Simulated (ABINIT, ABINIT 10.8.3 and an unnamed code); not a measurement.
**SrCd2P2 (P-3m1): one GW calculation in two programs**

At matched settings, how closely do two programs agree for SrCd2P2 (P-3m1)?

Calculated with ABINIT 10.8.3 and the unnamed code; LDA and many-body steps on it, plane waves.

## (1) Set-up

It takes space group P-3m1 (No. 164, trigonal). The conventional cell has a = 4.360 Å, b = 4.360 Å, c = 7.312 Å, α = 90.00°, β = 90.00°, γ = 120.00°. Nearest to Sr lie 6 P at 3.13 Å. Cd has 4 P at 2.64 to 2.78 Å nearest. Nearest to P lie 4 Cd at 2.64 to 2.78 Å and 3 Sr at 3.13 Å. Farther neighbours are not listed.

The cell and positions are those that the Materials Project relaxed with its own functionals (PBE, PBE+U or r2SCAN), kept fixed.

## (2) Empty states on the mesh, 3×3×2 mesh, 333 bands

This step: ABINIT 10.8.3; DFT, LDA, plane waves, norm-conserving pseudopotentials.

The sums over transitions need many empty states on a uniform mesh; this step solves for them.

File run.abi:

```
acell 3*1.0 Angstrom
rprim 
  4.359522220972 0.000000000007 0.000000000000
  -2.179761110492 3.775456991721 0.000000000000
  0.000000000000 0.000000000000 7.311534070000
ntypat 3
znucl 38 48 15
natom 5
typat 1 2 2 3 3
xred 
  0.000000000000 0.000000000000 0.000000000000
  0.333333333333 0.666666666667 0.634871280000
  0.666666666667 0.333333333333 0.365128720000
  0.666666666667 0.333333333333 0.745674790000
  0.333333333333 0.666666666667 0.254325210000
pp_dirpath "pseudos"
pseudos "Sr.upf, Cd.upf, P.upf"
ecut 47
ngkpt 3 3 2
nshiftk 1
shiftk 0 0 0
kptopt 1
chksymbreak 0
iscf -2
irdden 1
istwfk *1
nband 333
nbdbuf 30
tolwfr 1e-09
nstep 60
prtvol 0
indata_prefix "in"
outdata_prefix "out"
tmpdata_prefix "tmp"
```

The run is started by

```
$ OMP_NUM_THREADS=1 mpirun -n 6 abinit run.abi > log
```

Numbers of over 12 decimals in the logs are rounded to 6 here.

The log of the run:

```text
.Version 10.8.3 of ABINIT. v10.8.2 released Aug 2026.

 Symmetries : space group P-3 m 1 (#164); Bravais hP (primitive hexag.)
[... echo of the input left out ...]
== DATASET  1 ==================================================================
-   mpi_nproc: 6, omp_nthreads: 1 (-1 if OMP is not activated)

--- !DatasetInfo
iteration_state: {dtset: 1, }
dimensions: {natom: 5, nkpt: 6, mband: 333, nsppol: 1, nspinor: 1, nspden: 1, mpw: 12546, }
cutoff_energies: {ecut:  47.0, pawecutdg:  -1.0, }
[...]
3.61736    3.62027    3.62027    3.62387    3.63691    3.63691    3.68397    3.68397
   3.68695    3.68843    3.69550    3.70186    3.71792    3.72192    3.72200    3.72491
   3.73056    3.73058    3.77042    3.77205    3.77314
 prteigrs : prtvol=0 or 1, do not print more k-points.

== END DATASET(S) ==============================================================
================================================================================

 -outvars: echo values of variables after computation  --------
            nband         333
             nkpt           6
          spgroup         164
 [... the other variables as echoed above ...]

 Calculation completed.
```

This step gave:

| Quantity | Value |
| --- | --- |
| gap | 0.5089 eV |
| k of the valence top | 0, 0, 0 |
| k of the conduction bottom | 0, 0, 0 |
| least direct gap | 0.5089 eV |
| k points computed | 6 |
| lowest point of the top converged band, above the valence top | 88.0857 eV |

On this mesh the gap is 0.509 eV.

The density comes from a self-consistent run that is not shown.

## (3) Screening, 3×3×2 mesh, 141 bands, screening to 141.5 eV

The RPA dielectric matrix is built and inverted for each q.

This step: RPA screening on LDA, plane waves, norm-conserving pseudopotentials.

run.abi: that of step 2 with these lines changed.

```diff
@@ -23,10 +23,11 @@
 chksymbreak 0
-iscf -2
-irdden 1
 istwfk *1
-nband 333
-nbdbuf 30
-tolwfr 1e-09
-nstep 60
-prtvol 0
+occopt 1
+irdwfk 1
+optdriver 3
+nband 141
+ecuteps 5.2
+inclvkb 2
+awtr 1
+symchi 1
 indata_prefix "in"
```

The run is started by

```
$ OMP_NUM_THREADS=1 mpirun -n 8 abinit run.abi > log
```

The log of the run:

```text
.Version 10.8.3 of ABINIT. v10.8.2 released Aug 2026.

 Symmetries : space group P-3 m 1 (#164); Bravais hP (primitive hexag.)
[... echo of the input left out ...]
== DATASET  1 ==================================================================
-   mpi_nproc: 8, omp_nthreads: 1 (-1 if OMP is not activated)

--- !DatasetInfo
iteration_state: {dtset: 1, }
dimensions: {natom: 5, nkpt: 6, mband: 141, nsppol: 1, nspinor: 1, nspden: 1, mpw: 12546, }
cutoff_energies: {ecut:  47.0, pawecutdg:  -1.0, }
electrons: {nelect:   6.00000000E+01, charge:   0.00000000E+00, occopt:   1.00000000E+00, tsmear:   1.00000000E-02, }

 SCREENING: Calculation of the susceptibility and dielectric matrices

 Based on a program developped by R.W. Godby, V. Olevano, G. Onida, and L. Reining.
 Incorporated in ABINIT by V. Olevano, G.-M. Rignanese, and M. Torrent.
.Using double precision arithmetic ; gwpc =  8

[... cell and pseudopotentials left out ...]
--------------------------------------------------------------------------------

 ==== K-mesh for the wavefunctions ====
 Number of points in the irreducible wedge :     6
[... list of points left out ...]
 Together with 12 symmetry operations and time-reversal symmetry
 yields    18 points in the full Brillouin Zone.

 ==== Q-mesh for the screening function ====
 Number of points in the irreducible wedge :     6
[... list of points left out ...]
 Together with 12 symmetry operations and time-reversal symmetry
 yields    18 points in the full Brillouin Zone.

 setmesh: FFT mesh size selected  =    30x   30x   60
          total number of points  =        54000

 vcoul_init : cutoff-mode = AUXILIARY_FUNCTION
 q-points for optical limit:   1
     1)      0.000010    0.000020    0.000030

- screening: taking advantage of time-reversal symmetry
- Maximum band index for partially occupied states nbvw = 30
- Remaining bands to be divided among processors   nbcw = 111
- Number of bands treated by each node ~13

 Number of electrons calculated from density =   60.0000; Expected =   60.0000
 average of density, n =  0.073882
 r_s =    1.4784
 omega_plasma =   26.2195 [eV]

 calculating chi0 at frequencies [eV] :
  1    0.000000E+00    0.000000E+00
  2    0.000000E+00    2.621950E+01

--------------------------------------------------------------------------------
  q-point number  1        q = ( 0.000000, 0.000000, 0.000000) [r.l.u.]
--------------------------------------------------------------------------------
[... chi0 elements left out ...]
 For q-point:  0.000010 0.000020 0.000030
  dielectric constant =  96.2407
  dielectric constant without local fields = 104.1342

  Average fulfillment of the sum rule on Im[epsilon] for q-point    1 :     52.73  [%]
[... wings left out ...]
  q-point number  2        q = ( 0.333333, 0.000000, 0.000000) [r.l.u.]
--------------------------------------------------------------------------------
[... chi0 elements left out ...]
  Average fulfillment of the sum rule on Im[epsilon] for q-point    2 :     57.05  [%]

 [... 4 further q-points ...]
```

This step gave:

```
ε∞ with local fields, on this mesh, along the program's q direction : 96.24
the same without local fields                                       : 104.1
plasma frequency                                                    : 26.22 eV
plane waves in the screening matrix                                 : 465
```

Local fields lower ε∞ by 8 %. The value itself is an artefact of the mesh, where one narrow direct gap carries too much weight.

## (4) ABINIT, norm-conserving, Godby-Needs plasmon pole

The self-energy is evaluated for the states that the input lists, and the levels follow from it, in one-shot runs by the linearised quasiparticle equation.

This step: G0W0 on LDA, plane waves, norm-conserving pseudopotentials.

run.abi: that of step 3 with these lines changed.

```diff
@@ -26,8 +26,15 @@
 irdwfk 1
-optdriver 3
+optdriver 4
 nband 141
+gwcalctyp 0
+ecutsigx 47
+symsigma 1
+nkptgw 1
+kptgw 
+  0.0000000000 0.0000000000 0.0000000000
+bdgw 
+  29 32
 ecuteps 5.2
-inclvkb 2
-awtr 1
-symchi 1
+irdscr 1
+ppmodel 1
 indata_prefix "in"
```

The log of the run:

```text
.Version 10.8.3 of ABINIT. v10.8.2 released Aug 2026.

 Symmetries : space group P-3 m 1 (#164); Bravais hP (primitive hexag.)
[... echo of the input left out ...]
== DATASET  1 ==================================================================
-   mpi_nproc: 8, omp_nthreads: 1 (-1 if OMP is not activated)

--- !DatasetInfo
iteration_state: {dtset: 1, }
dimensions: {natom: 5, nkpt: 6, mband: 141, nsppol: 1, nspinor: 1, nspden: 1, mpw: 12546, }
cutoff_energies: {ecut:  47.0, pawecutdg:  -1.0, }
electrons: {nelect:   6.00000000E+01, charge:   0.00000000E+00, occopt:   1.00000000E+00, tsmear:   1.00000000E-02, }

 SIGMA: Calculation of the GW corrections

 Based on a program developped by R.W. Godby, V. Olevano, G. Onida, and L. Reining.
 Incorporated in ABINIT by V. Olevano, G.-M. Rignanese, and M. Torrent.
.Using double precision arithmetic ; gwpc =  8

[... cell and pseudopotentials left out ...]
--------------------------------------------------------------------------------

 ==== K-mesh for the wavefunctions ====
 Number of points in the irreducible wedge :     6
[... list of points left out ...]
 Together with 12 symmetry operations and time-reversal symmetry
 yields    18 points in the full Brillouin Zone.

 ==== Q-mesh for screening function ====
 Number of points in the irreducible wedge :     6
[... list of points left out ...]
 Together with 12 symmetry operations and time-reversal symmetry
 yields    18 points in the full Brillouin Zone.

 vcoul_init : cutoff-mode = AUXILIARY_FUNCTION
 q-points for optical limit:   1
     1)      0.000010    0.000020    0.000030
 setmesh: FFT mesh size selected  =    45x   45x   90
          total number of points  =       182250

 Number of electrons calculated from density =   60.0000; Expected =   60.0000
 average of density, n =  0.073882
 r_s =    1.4784
 omega_plasma =   26.2195 [eV]

 === KS Band Gaps ===
  >>>> For spin  1
   Minimum direct gap =   0.5089 [eV], located at k-point      :   0.0000  0.0000  0.0000
   Fundamental gap    =   0.5089 [eV], Top of valence bands at :   0.0000  0.0000  0.0000
                                       Bottom of conduction at :   0.0000  0.0000  0.0000
 SIGMA fundamental parameters:
 PLASMON POLE MODEL  1
 number of plane-waves for SigmaX                12505
 number of plane-waves for SigmaC and W            465
 number of plane-waves for wavefunctions         12505
 number of bands                                   141
 number of independent spin polarizations            1
 number of spinorial components                      1
 number of k-points in IBZ                           6
 number of q-points in IBZ                           6
 number of symmetry operations                      12
 number of k-points in BZ                           18
 number of q-points in BZ                           18
 number of frequencies for dSigma/dE                 9
 frequency step for dSigma/dE [eV]                0.25
 number of omega for Sigma on real axis              0
 max omega for Sigma on real axis  [eV]           0.00
 zcut for avoiding poles [eV]                     0.10

 EPSILON^-1 parameters (SCR file):
 dimension of the eps^-1 matrix on file            465
 dimension of the eps^-1 matrix used               465
 number of plane-waves for wavefunctions         12505
 number of bands                                   141
 number of q-points in IBZ                           6
 number of frequencies                               2
 number of real frequencies                          1
 number of imag frequencies                          1

 matrix elements of self-energy operator (all in [eV])

 Perturbative Calculation

--- !SelfEnergy_ee
iteration_state: {dtset: 1, }
kpoint     : [   0.000,    0.000,    0.000, ]
spin       : 1
KS_gap     :    0.509
QP_gap     :    1.187
Delta_QP_KS:    0.678
data: !SigmaeeData |
     Band     E0 <VxcDFT>   SigX SigC(E0)      Z dSigC/dE  Sig(E)    E-E0       E
       29   6.796 -13.067 -14.871   1.562   0.778  -0.286 -13.255  -0.188   6.608
       30   6.796 -13.067 -14.871   1.562   0.778  -0.286 -13.255  -0.188   6.608
       31   7.305 -10.816  -6.518  -3.681   0.794  -0.259 -10.326   0.489   7.794
       32   7.520 -12.469  -8.044  -3.481   0.794  -0.259 -11.720   0.750   8.270

== END DATASET(S) ==============================================================
================================================================================

 -outvars: echo values of variables after computation  --------
           etotal      0.0000000000E+00
            nband         141
             nkpt           6
          spgroup         164
 [... the other variables as echoed above ...]

 Calculation completed.
```

Numbers from this step:

```yaml
g0w0_gap_on_the_points_computed: 1.186 eV
starting_gap_on_the_mesh: 0.5089 eV
k_of_the_valence_top: 0, 0, 0
k_of_the_conduction_bottom: 0, 0, 0
z_at_the_valence_top: 0.778
z_at_the_conduction_bottom: 0.794
least_direct_g0w0_gap_on_the_computed_points: 1.186 eV
```

The gap on the mesh goes from 0.51 eV to 1.19 eV, a correction of +0.68 eV.

## (5) the unnamed code, norm-conserving, Godby-Needs plasmon pole

This step: unnamed code; G0W0 on LDA, plane waves, norm-conserving pseudopotentials.

Now the one-shot GW correction: screening in the RPA, then the self-energy of the levels asked for.

File input.yaml:

```yaml
crystal:
  lattice:
    - [4.359522221, 0.0, 0.0]
    - [-2.1797611105, 3.7754569917, 0.0]
    - [0.0, 0.0, 7.31153407]
  atoms:
    - { symbol: Sr, position: [0.0, 0.0, 0.0] }
    - { symbol: Cd, position: [0.3333333333, 0.6666666667, 0.63487128] }
    - { symbol: Cd, position: [0.6666666667, 0.3333333333, 0.36512872] }
    - { symbol: P, position: [0.6666666667, 0.3333333333, 0.74567479] }
    - { symbol: P, position: [0.3333333333, 0.6666666667, 0.25432521] }
kpoints:
  mp_grid: { grid: [3, 3, 2] }
hamiltonian:
  xc: lda
  pseudopotentials: { kind: nc, accuracy: standard }
scf:
  occupations: { method: fixed }
gw:
  n_empty_bands: 111
  ecut_chi: 141.5
  qp_bands: [v2, c2]
  qp_kpoints: [[0.0, 0.0, 0.0]]
  screening: { model: godby_needs }
  pair_densities: pseudo
  plasmon_pole_fit_frequency: 26.2195
basis:
  ecutwfc: 1278.94
```

The run is started by

```
$ dft run input.yaml --threads 8 --pin off --max-ram 14745MiB --backend cpu --events-out ev --progress --plain --runs-dir out
```

The log of the run:

```text
Warning: basis.ecutwfc = 1278.94 eV is below the records' recommended 1387.780699 eV, and the density's cutoff is lower with it unless basis.ecutrho_ratio is high enough to keep the records' density cutoff: compare with a run at a higher cutoff
Engine: dft, x86_64-unknown-linux-gnu
Pseudopotentials: kind: nc
Pseudopotential: Sr, nc, valence charge 10, recommended cutoff 925.187132 eV (normal), Sr.nc.paw (PseudoDojo's, or run here from an input of PseudoDojo's; its table is named by hamiltonian.pseudopotentials.accuracy)
Pseudopotential: Cd, nc, valence charge 20, recommended cutoff 1387.780699 eV (normal), Cd.nc.paw (PseudoDojo's, or run here from an input of PseudoDojo's; its table is named by hamiltonian.pseudopotentials.accuracy)
Pseudopotential: P, nc, valence charge 5, recommended cutoff 653.07327 eV (normal), P.nc.paw (PseudoDojo's, or run here from an input of PseudoDojo's; its table is named by hamiltonian.pseudopotentials.accuracy)
Functional definition: SPW92
  exchange = slater_x
  correlation = pw_c
Crystal: 5 atoms, lattice volume = 120.342 Å³
Basis set: ecut = 1278.94 eV, 12505 PW (Γ)
Bands: 36, of which v1, the nominal top of the filled ones, is band 30 counted from 1 (29 counted from 0)
Symmetry: 12 space group operations
Space group: P-3m1 (ITA 164), of the structure as read, at distance tolerance 4.9e-5 Å
k-points: 6 of 18
Non-local potential: Sr, projectors of the file, l = 0: 2, l = 1: 2, l = 2: 2
Non-local potential: Cd, projectors of the file, l = 0: 2, l = 1: 2, l = 2: 2
Non-local potential: P, projectors of the file, l = 0: 2, l = 1: 2, l = 2: 2
Initial density: superposition of atomic densities (chi_scale 0.1, normalization cell, long waves kept (reshape's long-wave potential 0.12 eV rms))
Initial wavefunctions: pseudopotential atomic-orbital guess
Functional: x = slater, c = lda
SCF iter   1: F=—  HF=-10856.231285 eV  |F-HF|=—  |Δ(HF+E_count)|=         —  Δρ=4.60e-2  dr2=1.26e1  ethr=3.10e-3  ⟨swp⟩=5.7  Hψ=866  notcnv=0  defer=19
preconditioner: auto → Resta (q_TF=auto, 2.429 Å⁻¹)  ε∞=5.7  [insulator: Δε(μ)=0.682 eV  Ē_g=10.149 eV  n_scr=34 (ndim 8)  ℏωp=21.9 eV  f_vac=0.007  ε∞_Penn≈5.7]
SCF iter   2: F=—  HF=-10853.762371 eV  |F-HF|=—  |Δ(HF+E_count)|=    2.47e0  Δρ=2.15e-2  dr2=1.61e0  ethr=3.10e-3  ⟨swp⟩=3.7  Hψ=422  notcnv=0  defer=21
SCF iter   3: F=—  HF=-10853.361018 eV  |F-HF|=—  |Δ(HF+E_count)|=   4.01e-1  Δρ=8.24e-3  dr2=1.04e-1  ethr=2.69e-3  ⟨swp⟩=3.2  Hψ=319  notcnv=0  defer=22
SCF iter   4: F=—  HF=-10853.329389 eV  |F-HF|=—  |Δ(HF+E_count)|=   3.16e-2  Δρ=3.76e-3  dr2=1.63e-2  ethr=1.74e-4  ⟨swp⟩=3.3  Hψ=421  notcnv=0  defer=24
SCF iter   5: F=—  HF=-10853.325600 eV  |F-HF|=—  |Δ(HF+E_count)|=   3.79e-3  Δρ=7.65e-4  dr2=8.31e-4  ethr=2.72e-5  ⟨swp⟩=3.7  Hψ=464  notcnv=0  defer=24
SCF iter   6: F=—  HF=-10853.325592 eV  |F-HF|=—  |Δ(HF+E_count)|=   8.19e-6  Δρ=2.28e-4  dr2=1.15e-4  ethr=1.38e-6  ⟨swp⟩=2.3  Hψ=376  notcnv=0  defer=24
SCF iter   7: F=—  HF=-10853.325615 eV  |F-HF|=—  |Δ(HF+E_count)|=   2.30e-5  Δρ=5.52e-5  dr2=4.17e-6  ethr=1.92e-7  ⟨swp⟩=2.8  Hψ=315  notcnv=0  defer=23
SCF iter   8: F=—  HF=-10853.325616 eV  |F-HF|=—  |Δ(HF+E_count)|=   1.16e-6  Δρ=1.29e-5  dr2=3.20e-7  ethr=6.94e-9  ⟨swp⟩=2.3  Hψ=369  notcnv=0  defer=21
SCF iter   9: F=-10853.325616 eV  HF=-10853.325616 eV  |F-HF|=1.70e-9  |Δ(HF+E_count)|=   1.40e-8  Δρ=3.27e-6  dr2=1.68e-8  ethr=1.67e-10  ⟨swp⟩=12.2  Hψ=1175  notcnv=0
SCF 1 converged in 9 iterations: F = -10853.325616 eV  dr2 = 1.68e-8
NSCF: frozen V_eff on 6 k-points
G₀W₀ screening: q 1/6
[... further progress lines ...]
NSCF: frozen V_eff on 1 k-points
NSCF: frozen V_eff on 1 k-points
SCF converged after 9 iterations
Free energy (F): -10853.325616 eV
Harris-Foulkes:  -10853.325616 eV  (|F-HF|=1.70e-9)
Internal energy: -10853.325616 eV  (E = F + TS)
E sigma→0 (E₀):  -10853.325616 eV
Fermi energy:    9.242797 eV
--- Per-component energies (eV) ---
  E_band       = -1028.062337
  E_kinetic    = 3721.423259
  E_local      = -11526.764045  (includes V_loc(G=0)·N_el)
  E_nonlocal   = 406.785424
  E_hartree    = 3902.661434
  E_xc         = -1648.168373
  E_vxc        = -1434.832396  (∫ρ·V_xc dr)
  E_ewald      = -5709.263316
  E_smearing   = -0.000000  (= −TS)
  E_closure    = 0.000000  (closes the sum)
  Σ components = -10853.325616   (vs F -10853.325616, Δ=0.00e0)
--- Band table (eV; the first three rows and the last of 6) ---
  k-point 0: bands = [... 26 lower, 8.1005, 9.1363, 9.2428, 9.2428, 9.7517, 9.9669, 11.5908, 12.1054, ... 2 higher]
  k-point 1: bands = [... 26 lower, 8.5173, 8.5173, 8.6316, 8.6316, 9.9147, 10.8410, 12.1981, 12.1981, ... 2 higher]
  k-point 2: bands = [... 26 lower, 6.4417, 7.4566, 7.9563, 8.1827, 10.5553, 11.4806, 12.6228, 13.1403, ... 2 higher]
  k-point 5: bands = [... 26 lower, 6.0196, 6.8132, 7.6456, 7.6456, 11.4420, 11.4420, 13.3407, 13.3407, ... 2 higher]
--- G₀W₀: ω_p = 26.2195 eV, 18 q-points, 111 empty bands' worth ---
  eigenvalues of the whole cell's RPA ε∞ on this k-mesh (on a slab, of 1 + 4πα/V) = 47.9244, 104.5934, 104.5934; static W/v taken at q = 0 is 0.010952
  GN-PPA: 967038/3791659 pairs with Re ω̃² < 0 across q-mesh
    ik  band        ε_KS         Σx   Σc(E_QP)       V_xc       Z   E_QP_lin       E_QP  E_QP is
     0    29      9.2428   -15.1888     1.8206   -13.0670  0.7718     8.9411     8.9417  root
     0    30      9.2428   -15.1888     1.8206   -13.0670  0.7718     8.9411     8.9417  root
     0    31      9.7517    -6.5184    -3.9399   -10.8159  0.7887    10.1101    10.1093  root
     0    32      9.9669    -8.0450    -3.8155   -12.4695  0.7890    10.5783    10.5759  root
```

It took 7.5 s on 8 threads; peak memory 1.7 GiB.

Numbers from this step:

| Item | Value |
| --- | --- |
| G0W0 gap on the points computed | 1.168 eV |
| starting gap on the mesh | 0.5089 eV |
| Z at the valence top | 0.7718 |
| Z at the conduction bottom | 0.7887 |
| k of the valence top | 0, 0, 0 |
| k of the conduction bottom | 0, 0, 0 |
| gap by the linearised equation | 1.169 eV |

Against G0W0 in ABINIT (3×3×2 mesh, 141 bands, screening to 141.5 eV, Godby-Needs plasmon pole), the gap moves by −0.018 eV.

(Part 1 of 2 ends here.)

[Paths, hosts, dates, memory and timing lines, banners, echoed tables and standing remarks are left out of the program output.]

[Logs are printed without paths, hosts, clocks, repeated set-up lines and the standing remarks that a program may print on its own settings, such as how far it seeks lower states.]

[Runs of the session that timed out or met a known fault of the program may be left out.]

[Hosts, paths, dates, database ids (printed as entryN), source tags and the programs' standing remarks are cut or masked in the printed files.]

[G0W0 gaps are taken among the corrected bands and points alone; a level outside them can change the order at an edge.]

[Where the unnamed code stands beside ABINIT at settings called matched, ABINIT's density can come from a denser mesh and the files from another edition; pairs whose starting gaps differed by over 0.03 eV were left out, so agreement reads better than it is.]
